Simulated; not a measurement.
## V_La in LiLaO2 (P2_1/c), charge +1

Aim: the structure, spin and electronic states of V_La in LiLaO2 (P2_1/c) with charge +1. The model is a cell of 64 host atoms with 1 La taken out.

Program: an electronic-structure code. Level of theory: plane-wave PAW DFT, PBEsol and r2SCAN; relaxation and single points of a defect supercell at fixed charge in a uniform background. Results are calculated unless marked as measured.

### Step 1. Starting point

The cell holds 63 atoms: 16 Li, 15 La and 32 O. Cell: a = 10.981 Å, b = 9.563 Å, c = 10.981 Å, α = 111.2°, β = 111.8°, γ = 111.1°. It derives from LiLaO2 (space group P2_1/c). Nearest the centre at fractional (0.313, 0.498, 0.614): O60 at 2.41 Å, O48 at 2.45 Å, O45 at 2.46 Å, O33 at 2.48 Å, O56 at 2.50 Å, O39 at 2.53 Å, O40 at 2.54 Å, Li7 at 2.75 Å. The cell carries charge +1.

The host's dielectric constants go in as inputs: (4.50, 4.58, 4.51) for the electrons alone, principal values (19.87, 20.07, 24.42) with the ions, from a response run on this crystal (DFPT, PBEsol) at that run's own cell.

The cell's shortest repeat is 9.6 Å.

Spin is on, and the cell's moment is fixed at 2 μB.

### Step 2. Relaxing the atoms, PBEsol

Each atom starts 0.05 Å or so off its site in a random direction. Forces are taken at one point at (¼, ¼, ¼). The cell holds 1 electron fewer than the neutral one, with a uniform background that keeps it neutral on the whole. The moment is locked at 2 μB to get this spin state; other moments, where tried, are runs of their own.

Input file qp1_M2.relax/input.yaml:

```yaml
crystal:
  lattice:
    - [-7.10172383, 6.15869257, 5.67639954]
    - [4.55785073, -6.15869257, 5.72242795]
    - [7.10172383, 6.15869257, -5.67639954]
  atoms:
    - { symbol: Li, position: [0.33570452, 0.3238903, 0.34722589] }
    - { symbol: Li, position: [0.33570452, 0.8238903, 0.84722589] }
    - { symbol: Li, position: [0.83570452, 0.3238903, 0.84722589] }
    - { symbol: Li, position: [0.83570452, 0.8238903, 0.34722589] }
    - { symbol: Li, position: [0.02333559, 0.4261097, 0.26181421] }
    - { symbol: Li, position: [0.02333559, 0.9261097, 0.76181421] }
    - { symbol: Li, position: [0.52333559, 0.4261097, 0.76181421] }
    - { symbol: Li, position: [0.52333559, 0.9261097, 0.26181421] }
    - { symbol: Li, position: [0.16429548, 0.1761097, 0.65277411] }
    - { symbol: Li, position: [0.16429548, 0.6761097, 0.15277411] }
    - { symbol: Li, position: [0.66429548, 0.1761097, 0.15277411] }
    - { symbol: Li, position: [0.66429548, 0.6761097, 0.65277411] }
    - { symbol: Li, position: [0.47666441, 0.0738903, 0.73818579] }
    - { symbol: Li, position: [0.47666441, 0.5738903, 0.23818579] }
    - { symbol: Li, position: [0.97666441, 0.0738903, 0.23818579] }
    - { symbol: Li, position: [0.97666441, 0.5738903, 0.73818579] }
    - { symbol: La, position: [0.31346854, 0.49787746, 0.61403179] }
    - { symbol: La, position: [0.31346854, 0.99787746, 0.11403179] }
    - { symbol: La, position: [0.81346854, 0.49787746, 0.11403179] }
    - { symbol: La, position: [0.81346854, 0.99787746, 0.61403179] }
    - { symbol: La, position: [0.11615433, 0.25212254, 0.06559107] }
    - { symbol: La, position: [0.11615433, 0.75212254, 0.56559107] }
    - { symbol: La, position: [0.61615433, 0.25212254, 0.56559107] }
    - { symbol: La, position: [0.61615433, 0.75212254, 0.06559107] }
    - { symbol: La, position: [0.18653146, 0.00212254, 0.38596821] }
    - { symbol: La, position: [0.18653146, 0.50212254, 0.88596821] }
    - { symbol: La, position: [0.68653146, 0.00212254, 0.88596821] }
    - { symbol: La, position: [0.68653146, 0.50212254, 0.38596821] }
    - { symbol: La, position: [0.38384567, 0.24787746, 0.93440893] }
    - { symbol: La, position: [0.38384567, 0.74787746, 0.43440893] }
    - { symbol: La, position: [0.88384567, 0.24787746, 0.43440893] }
    - { symbol: La, position: [0.88384567, 0.74787746, 0.93440893] }
    - { symbol: O, position: [0.12729314, 0.05250471, 0.16469353] }
    - { symbol: O, position: [0.12729314, 0.55250471, 0.66469353] }
    - { symbol: O, position: [0.62729314, 0.05250471, 0.66469353] }
    - { symbol: O, position: [0.62729314, 0.55250471, 0.16469353] }
    - { symbol: O, position: [0.11218881, 0.19749529, 0.82478842] }
    - { symbol: O, position: [0.11218881, 0.69749529, 0.32478842] }
    - { symbol: O, position: [0.61218881, 0.19749529, 0.32478842] }
    - { symbol: O, position: [0.61218881, 0.69749529, 0.82478842] }
    - { symbol: O, position: [0.37270686, 0.44749529, 0.83530647] }
    - { symbol: O, position: [0.37270686, 0.94749529, 0.33530647] }
    - { symbol: O, position: [0.87270686, 0.44749529, 0.33530647] }
    - { symbol: O, position: [0.87270686, 0.94749529, 0.83530647] }
    - { symbol: O, position: [0.38781119, 0.30250471, 0.17521158] }
    - { symbol: O, position: [0.38781119, 0.80250471, 0.67521158] }
    - { symbol: O, position: [0.88781119, 0.30250471, 0.67521158] }
    - { symbol: O, position: [0.88781119, 0.80250471, 0.17521158] }
    - { symbol: O, position: [0.08328271, 0.18499896, 0.47130777] }
    - { symbol: O, position: [0.08328271, 0.68499896, 0.97130777] }
    - { symbol: O, position: [0.58328271, 0.18499896, 0.97130777] }
    - { symbol: O, position: [0.58328271, 0.68499896, 0.47130777] }
    - { symbol: O, position: [0.28630881, 0.06500104, 0.64828375] }
    - { symbol: O, position: [0.28630881, 0.56500104, 0.14828375] }
    - { symbol: O, position: [0.78630881, 0.06500104, 0.14828375] }
    - { symbol: O, position: [0.78630881, 0.56500104, 0.64828375] }
    - { symbol: O, position: [0.41671729, 0.31500104, 0.52869223] }
    - { symbol: O, position: [0.41671729, 0.81500104, 0.02869223] }
    - { symbol: O, position: [0.91671729, 0.31500104, 0.02869223] }
    - { symbol: O, position: [0.91671729, 0.81500104, 0.52869223] }
    - { symbol: O, position: [0.21369119, 0.43499896, 0.35171625] }
    - { symbol: O, position: [0.21369119, 0.93499896, 0.85171625] }
    - { symbol: O, position: [0.71369119, 0.43499896, 0.85171625] }
    - { symbol: O, position: [0.71369119, 0.93499896, 0.35171625] }
  supercell: [1, 1, 1]
  defects: [{ vacancy: 16 }]
total_charge: 1
basis:
  ecutwfc: 420
  xc_grid: 2
hamiltonian:
  xc: pbesol
kpoints:
  mp_grid: { grid: [1, 1, 1], shift: [0.25, 0.25, 0.25] }
magnetization:
  spin_polarized: true
  initial_magnetization: 2
  spin_locking: { lock_magnetization: hard }
scf:
  occupations: { method: fixed }
  max_iter: 80
output:
  forces: true
  charged_corrections:
    epsilon: [4.5, 4.58, 4.51]
    static_epsilon: [[20.94, 0.0, 1.74], [0.0, 19.87, 0.0], [1.74, 0.0, 23.55]]
relax:
  f_tol: 0.02
  max_steps: 80
  random_displacement: { amplitude: 0.05, seed: 2577 }
checkpoint:
  write: "../qp1_M2.relax.run"
  compress: false
  write_wavefunctions: true
  write_every: 100000
```

Command:

```bash
dft run input.yaml --threads 4 --pin off --max-ram 14131MiB --backend cpu --events-out ev --progress --plain --runs-dir out
```

Numbers of over 12 decimals in the logs are rounded to 6 here.

Log:

```text
[... repeated set-up lines and file paths are left out, and long positions are rounded to six places ...]
Engine: dft, aarch64-unknown-linux-gnu
Pseudopotentials: kind: paw
Pseudopotential: Li, paw, valence charge 3, recommended cutoff 420 eV (normal), Li.paw
Pseudopotential: La, paw, valence charge 11, recommended cutoff 420 eV (normal), La.paw
Pseudopotential: O, paw, valence charge 6, recommended cutoff 420 eV (normal), O.paw
Functional definition: PBEsol
  exchange = pbesol_x
  correlation = pbesol_c
Crystal: 63 atoms, lattice volume = 819.245 Å³
Basis set: ecut = 420 eV, 16015 PW (Γ), exchange–correlation on 150×128×150 points (8 copies of the dense FFT grid, shifted against one another)
Bands: 266, of which v1, the nominal top of the filled ones, is band 202 counted from 1 (201 counted from 0)
Symmetry: 1 space group operations
k-points: 1
Non-local potential: Li, projectors of the file, l = 0: 3, l = 1: 2, l = 2: 1
Non-local potential: La, projectors of the file, l = 0: 3, l = 1: 2, l = 2: 2, l = 3: 3
Non-local potential: O, projectors of the file, l = 0: 2, l = 1: 2, l = 2: 1
PAW form: soft (Blöchl's): semilocal exchange-correlation on the pseudo side does not see the compensation charge
PAW frozen core: La, regenerated for the run's functional, and the local potential with it (the file was generated under x = pbe(κ = 0.804, μ = 0.219515), c = pbe(β = 0.066725))
PAW frozen core: O, regenerated for the run's functional, and the local potential with it (the file was generated under x = pbe(κ = 0.804, μ = 0.219515), c = pbe(β = 0.066725))
PAW one-centre angular grid: Li, 110 points (default); XC on 64 Gauss nodes
PAW one-centre angular grid: La, 590 points (default); XC on 64 Gauss nodes
PAW one-centre angular grid: O, 110 points (default); XC on 64 Gauss nodes
Initial density: superposition of atomic densities (chi_scale 0.1, normalization cell, long waves kept (reshape's long-wave potential 0.29 eV rms))
Starting moments: Σ|m| = 2 μB on 63 of 63 sites
Initial wavefunctions: pseudopotential atomic-orbital guess
Functional: x = pbesol(κ = 0.804, μ = 0.123457), c = pbesol(β = 0.046)
SCF iter   1: F=—  HF=-113724.017806 eV  |F-HF|=—  |Δ(HF+E_count)|=         —  Δρ=4.78e-2 (↑3.95e-2 ↓4.78e-2)  dr2=9.61e1  dr2_m=6.43e-1  M=2.000 μB ∫|m|=2.071 μB  β_m=0.30  ethr=3.10e-3  ⟨swp⟩=4.0  Hψ=1750  notcnv=0  defer=114
preconditioner: auto → Resta (q_TF=auto, 2.425 Å⁻¹)  ε∞=6.1  [insulator: Δε(μ)=0.068 eV  Ē_g=10.668 eV  n_scr=190 (ndim 8)  ℏωp=24.0 eV  f_vac=0.002  ε∞_Penn≈6.1]
spin=Collinear: Resta preconditioning applied to the charge; magnetization (m = ρ↑ − ρ↓) channel mixes plain (no charge-response kernel on spin).
SCF iter   2: F=—  HF=-113712.878342 eV  |F-HF|=—  |Δ(HF+E_count)|=    1.11e1  Δρ=2.79e-2 (↑2.27e-2 ↓2.79e-2)  dr2=3.04e1  dr2_m=3.40e-1  M=2.000 μB ∫|m|=2.072 μB  β_m=0.32  ethr=3.10e-3  ⟨swp⟩=4.0  Hψ=956  notcnv=0  defer=120
SCF iter   3: F=—  HF=-113712.841280 eV  |F-HF|=—  |Δ(HF+E_count)|=   3.71e-2  Δρ=3.34e-2 (↑2.10e-2 ↓3.34e-2)  dr2=3.51e1  dr2_m=1.01e0  M=2.000 μB ∫|m|=2.233 μB  β_m=0.29  ethr=3.10e-3  ⟨swp⟩=3.5  Hψ=857  notcnv=0  defer=122
SCF iter   4: F=—  HF=-113710.550492 eV  |F-HF|=—  |Δ(HF+E_count)|=    2.29e0  Δρ=2.13e-2 (↑1.56e-2 ↓2.13e-2)  dr2=1.56e1  dr2_m=3.45e-1  M=2.000 μB ∫|m|=2.225 μB  β_m=0.32  ethr=3.10e-3  ⟨swp⟩=3.0  Hψ=646  notcnv=0  defer=123
SCF iter   5: F=—  HF=-113710.243175 eV  |F-HF|=—  |Δ(HF+E_count)|=   3.07e-1  Δρ=2.23e-2 (↑1.29e-2 ↓2.23e-2)  dr2=1.37e1  dr2_m=3.46e-1  M=2.000 μB ∫|m|=2.173 μB  β_m=0.27  ethr=3.10e-3  ⟨swp⟩=3.0  Hψ=551  notcnv=0  defer=123
SCF iter   6: F=—  HF=-113709.702593 eV  |F-HF|=—  |Δ(HF+E_count)|=   5.41e-1  Δρ=1.61e-2 (↑9.88e-3 ↓1.61e-2)  dr2=6.54e0  dr2_m=3.65e-1  M=2.000 μB ∫|m|=2.399 μB  β_m=0.26  ethr=3.10e-3  ⟨swp⟩=2.5  Hψ=493  notcnv=0  defer=120
SCF iter   7: F=—  HF=-113709.491534 eV  |F-HF|=—  |Δ(HF+E_count)|=   2.11e-1  Δρ=1.32e-2 (↑7.63e-3 ↓1.32e-2)  dr2=3.34e0  dr2_m=3.07e-1  M=2.000 μB ∫|m|=2.609 μB  β_m=0.34  ethr=1.62e-3  ⟨swp⟩=2.5  Hψ=424  notcnv=0  defer=122
SCF iter   8: F=—  HF=-113709.385192 eV  |F-HF|=—  |Δ(HF+E_count)|=   1.06e-1  Δρ=9.13e-3 (↑5.62e-3 ↓9.13e-3)  dr2=1.48e0  dr2_m=1.71e-1  M=2.000 μB ∫|m|=2.766 μB  β_m=0.36  ethr=8.27e-4  ⟨swp⟩=2.0  Hψ=505  notcnv=0  defer=122
SCF iter   9: F=—  HF=-113709.409889 eV  |F-HF|=—  |Δ(HF+E_count)|=   2.47e-2  Δρ=6.38e-3 (↑4.62e-3 ↓6.38e-3)  dr2=8.68e-1  dr2_m=5.92e-2  M=2.000 μB ∫|m|=2.965 μB  β_m=0.36  ethr=3.67e-4  ⟨swp⟩=2.5  Hψ=462  notcnv=0  defer=123
SCF iter  10: F=—  HF=-113709.410642 eV  |F-HF|=—  |Δ(HF+E_count)|=   7.53e-4  Δρ=8.00e-3 (↑2.52e-3 ↓8.00e-3)  dr2=9.52e-1  dr2_m=1.11e-1  M=2.000 μB ∫|m|=3.060 μB  β_m=0.32  ethr=2.15e-4  ⟨swp⟩=2.5  Hψ=453  notcnv=0  defer=124
SCF iter  11: F=—  HF=-113709.406795 eV  |F-HF|=—  |Δ(HF+E_count)|=   3.85e-3  Δρ=4.47e-3 (↑3.55e-3 ↓4.47e-3)  dr2=4.12e-1  dr2_m=6.09e-2  M=2.000 μB ∫|m|=3.180 μB  β_m=0.28  ethr=2.15e-4  ⟨swp⟩=2.0  Hψ=419  notcnv=0  defer=124
SCF iter  12: F=—  HF=-113709.407394 eV  |F-HF|=—  |Δ(HF+E_count)|=   5.98e-4  Δρ=4.06e-3 (↑2.55e-3 ↓4.06e-3)  dr2=2.51e-1  dr2_m=4.85e-2  M=2.000 μB ∫|m|=3.198 μB  β_m=0.39  ethr=1.02e-4  ⟨swp⟩=2.0  Hψ=419  notcnv=0  defer=124
SCF iter  13: F=—  HF=-113709.414062 eV  |F-HF|=—  |Δ(HF+E_count)|=   6.67e-3  Δρ=3.22e-3 (↑1.93e-3 ↓3.22e-3)  dr2=2.24e-1  dr2_m=2.01e-2  M=2.000 μB ∫|m|=3.323 μB  β_m=0.33  ethr=6.22e-5  ⟨swp⟩=3.0  Hψ=430  notcnv=0  defer=124
SCF iter  14: F=—  HF=-113709.418911 eV  |F-HF|=—  |Δ(HF+E_count)|=   4.85e-3  Δρ=3.09e-3 (↑8.76e-4 ↓3.09e-3)  dr2=1.01e-1  dr2_m=2.39e-2  M=2.000 μB ∫|m|=3.317 μB  β_m=0.33  ethr=5.55e-5  ⟨swp⟩=2.0  Hψ=486  notcnv=0  defer=124
SCF iter  15: F=—  HF=-113709.423586 eV  |F-HF|=—  |Δ(HF+E_count)|=   4.68e-3  Δρ=2.51e-3 (↑1.00e-3 ↓2.51e-3)  dr2=6.74e-2  dr2_m=1.65e-2  M=2.000 μB ∫|m|=3.371 μB  β_m=0.35  ethr=2.50e-5  ⟨swp⟩=2.0  Hψ=445  notcnv=0  defer=124
SCF iter  16: F=—  HF=-113709.427621 eV  |F-HF|=—  |Δ(HF+E_count)|=   4.03e-3  Δρ=2.27e-3 (↑8.50e-4 ↓2.27e-3)  dr2=8.52e-2  dr2_m=8.85e-3  M=2.000 μB ∫|m|=3.370 μB  β_m=0.23  ethr=1.67e-5  ⟨swp⟩=3.0  Hψ=613  notcnv=0  defer=124
SCF iter  17: F=—  HF=-113709.426130 eV  |F-HF|=—  |Δ(HF+E_count)|=   1.49e-3  Δρ=7.23e-4 (↑4.41e-4 ↓7.23e-4)  dr2=7.64e-3  dr2_m=1.47e-3  M=2.000 μB ∫|m|=3.437 μB  β_m=0.30  ethr=1.67e-5  ⟨swp⟩=3.0  Hψ=424  notcnv=0  defer=124
SCF iter  18: F=—  HF=-113709.426479 eV  |F-HF|=—  |Δ(HF+E_count)|=   3.49e-4  Δρ=6.53e-4 (↑2.89e-4 ↓6.53e-4)  dr2=5.22e-3  dr2_m=1.07e-3  M=2.000 μB ∫|m|=3.455 μB  β_m=0.36  ethr=1.89e-6  ⟨swp⟩=2.0  Hψ=639  notcnv=0  defer=124
[...]
relax step   3: F+E_penalty+E_count = -113711.43269495 eV  Δ(F+E_penalty+E_count) = -6.180e-1 eV  max|allowed force component| = 3.301e-1 eV/Å  Δτ_max = 0.2000 Å  (14 SCF iters, dr2 threshold 4.83e-5 eV, accepted)
relax step   4: F+E_penalty+E_count = -113711.54619316 eV  Δ(F+E_penalty+E_count) = -1.135e-1 eV  max|allowed force component| = 1.419e-1 eV/Å  Δτ_max = 0.1460 Å  (13 SCF iters, dr2 threshold 1.54e-5 eV, accepted)
relax step   5: F+E_penalty+E_count = -113711.61255081 eV  Δ(F+E_penalty+E_count) = -6.636e-2 eV  max|allowed force component| = 1.713e-1 eV/Å  Δτ_max = 0.2000 Å  (16 SCF iters, dr2 threshold 2.84e-6 eV, accepted)
relax step   6: F+E_penalty+E_count = -113711.64378375 eV  Δ(F+E_penalty+E_count) = -3.123e-2 eV  max|allowed force component| = 8.905e-2 eV/Å  Δτ_max = 0.1373 Å  (13 SCF iters, dr2 threshold 5.42e-6 eV, accepted)
relax step   7: F+E_penalty+E_count = -113711.66233650 eV  Δ(F+E_penalty+E_count) = -1.855e-2 eV  max|allowed force component| = 6.669e-2 eV/Å  Δτ_max = 0.0811 Å  (13 SCF iters, dr2 threshold 2.14e-6 eV, accepted)
relax step   8: F+E_penalty+E_count = -113711.68259571 eV  Δ(F+E_penalty+E_count) = -2.026e-2 eV  max|allowed force component| = 5.696e-2 eV/Å  Δτ_max = 0.1209 Å  (13 SCF iters, dr2 threshold 1.20e-6 eV, accepted)
relax step   9: F+E_penalty+E_count = -113711.68616825 eV  Δ(F+E_penalty+E_count) = -3.573e-3 eV  max|allowed force component| = 8.912e-2 eV/Å  Δτ_max = 0.1928 Å  (16 SCF iters, dr2 threshold 1.82e-6 eV, accepted)
relax step  10: F+E_penalty+E_count = -113711.69678770 eV  Δ(F+E_penalty+E_count) = -1.062e-2 eV  max|allowed force component| = 8.806e-2 eV/Å  Δτ_max = 0.2000 Å  (13 SCF iters, dr2 threshold 5.79e-6 eV, accepted)
relax step  11: F+E_penalty+E_count = -113711.70370409 eV  Δ(F+E_penalty+E_count) = -6.916e-3 eV  max|allowed force component| = 5.093e-2 eV/Å  Δτ_max = 0.0178 Å  (11 SCF iters, dr2 threshold 7.57e-6 eV, accepted)
relax step  12: F+E_penalty+E_count = -113711.71252744 eV  Δ(F+E_penalty+E_count) = -8.823e-3 eV  max|allowed force component| = 2.833e-2 eV/Å  Δτ_max = 0.1189 Å  (13 SCF iters, dr2 threshold 8.67e-7 eV, accepted)
relax step  13: F+E_penalty+E_count = -113711.71282253 eV  Δ(F+E_penalty+E_count) = -2.951e-4 eV  max|allowed force component| = 4.116e-2 eV/Å  Δτ_max = 0.0603 Å  (16 SCF iters, accepted)
relax step  14: F+E_penalty+E_count = -113711.71417201 eV  Δ(F+E_penalty+E_count) = -1.349e-3 eV  max|allowed force component| = 1.390e-2 eV/Å  Δτ_max = 0.0264 Å  (12 SCF iters, dr2 threshold 5.24e-7 eV, accepted)
iter 1 solved again at ethr=6.13e-12 eV; its pass at ethr=3.10e-3 eV (dr2=2.48e-8 eV) is discarded
SCF iter   1: F=—  HF=-113711.714172 eV  |F-HF|=—  |Δ(HF+E_count)|=         —  Δρ=1.00e-6 (↑9.03e-7 ↓1.00e-6)  dr2=2.48e-8  dr2_m=2.21e-9  M=2.000 μB ∫|m|=3.423 μB  β_m=0.30  ethr=6.13e-12  ⟨swp⟩=1.0  Hψ=1212  notcnv=0  defer=112
SCF iter   2: F=-113711.714172 eV  HF=-113711.714172 eV  |F-HF|=3.49e-9  |Δ(HF+E_count)|=   2.20e-9  Δρ=7.02e-7 (↑5.72e-7 ↓7.02e-7)  dr2=8.11e-9  dr2_m=1.38e-9  M=2.000 μB ∫|m|=3.423 μB  ethr=6.13e-12  ⟨swp⟩=3.0  Hψ=1004  notcnv=0
SCF 15 converged in 2 iterations: F = -113711.714172 eV  dr2 = 8.11e-9
relax step  15: F+E_penalty+E_count = -113711.71417203 eV  Δ(F+E_penalty+E_count) = -1.235e-8 eV  max|allowed force component| = 1.389e-2 eV/Å  Δτ_max = 0.0000 Å  (2 SCF iters, accepted)
NSCF: frozen V_eff on 1 k-points
the band table was solved once a step of the walk had ended and its energy, with any forces and stress, was formed, with the checks that follow a solve (2784 applications of the Hamiltonian). They found nothing against the state; [...]
SCF converged after 2 iterations
Magnetization: 2.0000 μB (203.0000 up, 201.0000 down)
Absolute magnetization: 3.4355 μB (∫|ρ↑−ρ↓|, with the PAW one-centre terms)
Spin contamination: 0.6986 ħ² per cell (⟨S²⟩ above its minimum at these occupations)
Per-site moments (μB) at R_I (Å): [(-1.831292747877474e-5, 0.749888), (-0.000474086, 0.796959), (-0.000469076, 0.779254), [... 60 left out ...]
Free energy (F): -113711.714172 eV
Harris-Foulkes:  -113711.714172 eV  (|F-HF|=3.49e-9)
Internal energy: -113711.714172 eV  (E = F + TS)
E sigma→0 (E₀):  -113711.714172 eV
Fermi energy:    7.775203 (↑ 7.727658, ↓ 7.775203) eV
--- Per-component energies (eV) ---
  E_band       = -1495.094636
  E_kinetic    = 8846.740838
  E_local      = -16905.674132  (includes V_loc(G=0)·N_el)
  E_nonlocal   = 2486.462688
  E_hartree    = 5919.885449
  E_xc         = -4602.352611
  E_vxc        = -5454.719244  (∫ρ·V_xc dr)
  E_paw        = -85121.447386  (= ΣΔE_a)
  E_vpaw       = -2307.752341  (= ΣTr[D̂ρ^β])
  E_aug_tail   = 0.077058  (compensation charges beyond the density's cutoff)
  E_ewald      = -24339.077931
  E_core_change = 3.671855  (= ΣΔE_core)
  E_smearing   = -0.000000  (= −TS)
  E_closure    = 0.000000  (closes the sum)
  E_deformation_potential = 19.775397  (in the stress; not in F)
  Σ components = -113711.714172   (vs F -113711.714172, Δ=0.00e0)
--- Forces (eV/Å), atoms counted from 1 ---
  atom   1  Li    -0.00803493    -0.00578531     0.00438056
  atom   2  Li    -0.00127620     0.00162684    -0.00008815
  [... 4 atoms left out ...]
  atom   7  Li    -0.00482519     0.00077759    -0.00789667
  [... 25 atoms left out ...]
  atom  33  O     -0.01125203     0.00201622    -0.00944704
  [... 5 atoms left out ...]
  atom  39  O     -0.00221926    -0.00340406     0.00259013
  atom  40  O      0.00023594     0.00363067     0.00222035
  [... 4 atoms left out ...]
  atom  45  O      0.00301301     0.00084428    -0.00568171
  [... 2 atoms left out ...]
  atom  48  O     -0.00439143    -0.00279701    -0.00699422
  [... 7 atoms left out ...]
  atom  56  O      0.00289494     0.00687612    -0.00949153
  [... 3 atoms left out ...]
  atom  60  O      0.00150062     0.00113745    -0.00807164
  [... 3 atoms left out ...]
  max |Σ_I F_I| component: 3.97e-5 eV/Å
--- Charged-cell corrections in eV (Makov–Payne, q = +1.000 e, ε = [[20.940, 0.000, 1.740], [0.000, 19.870, 0.000], [1.740, 0.000, 23.550]]) ---
  F (periodic)     = -113711.714172  (uncorrected; the corrections below are reported, never added to it)
  E_corr1          = +0.103348  (monopole, q²α_M/2ε̄L, of the cell on which ε is isotropic)
  F Makov-Payne    = -113711.610824  (F + E_corr1; no measured alignment; for a localised charge, not one spread in a band: unchecked)
  no potential alignment in this run, which stands beside a crystal: run the host's input off dft write-host-input, and read the two finished runs by dft place-levels (neither reads a slab, a wire or a sheet, whose cell leaves a vacuum)
--- Band table (eV) ---
  k-point 0 ↑: bands = ["-34.6476", "-34.6243", "-34.5954", "-34.5285", [... 258 left out ...] "13.4130", "13.4238", "13.4276", "13.4378"]
  k-point 0 ↓: bands = ["-34.6481", "-34.6253", "-34.5958", "-34.5309", [... 258 left out ...] "13.4170", "13.4259", "13.4301", "13.4411"]
--- Relaxed structure (15 steps of the walk, 15 accepted, 0 SCFs on fresh bases) ---
  F+E_penalty+E_count = -113711.71417203 eV   max|allowed force component| = 1.389e-2 eV/Å
  atoms:
    - { symbol: Li, position: [0.321991, 0.333083, 0.361189] }
    - { symbol: Li, position: [0.336083, 0.803929, 0.834848] }
    [... 4 atoms left out ...]
    - { symbol: Li, position: [0.443720, 0.456273, 0.712080] }
    [... 25 atoms left out ...]
    - { symbol: O, position: [0.109719, 0.569223, 0.673684] }
    [... 5 atoms left out ...]
    - { symbol: O, position: [0.630126, 0.709138, 0.838285] }
    - { symbol: O, position: [0.376333, 0.450169, 0.851866] }
    [... 4 atoms left out ...]
    - { symbol: O, position: [0.391105, 0.827649, 0.684134] }
    [... 2 atoms left out ...]
    - { symbol: O, position: [0.053862, 0.136542, 0.457519] }
    [... 7 atoms left out ...]
    - { symbol: O, position: [0.429748, 0.318914, 0.522960] }
    [... 3 atoms left out ...]
    - { symbol: O, position: [0.193567, 0.423674, 0.326812] }
    [... 3 atoms left out ...]
```

Run time: 8.1 min. Hardware: 4 threads of Arm Neoverse V1, shared host; peak memory 2.5 GiB.

(Continued in part 2 of 3.)

[Logs are printed without paths, hosts, clocks, repeated set-up lines and the standing remarks that a program may print on its own settings, such as how far it seeks lower states.]

[Hosts, paths, dates, database ids (printed as entryN), source tags and the programs' standing remarks are cut or masked in the printed files.]

[A defect's name tells the site on which it was built; relaxed atoms can leave that site.]

[For some hosts the program warned that the k-mesh of the response run may be too coarse for force constants and the static dielectric constant; such warnings are not shown here.]
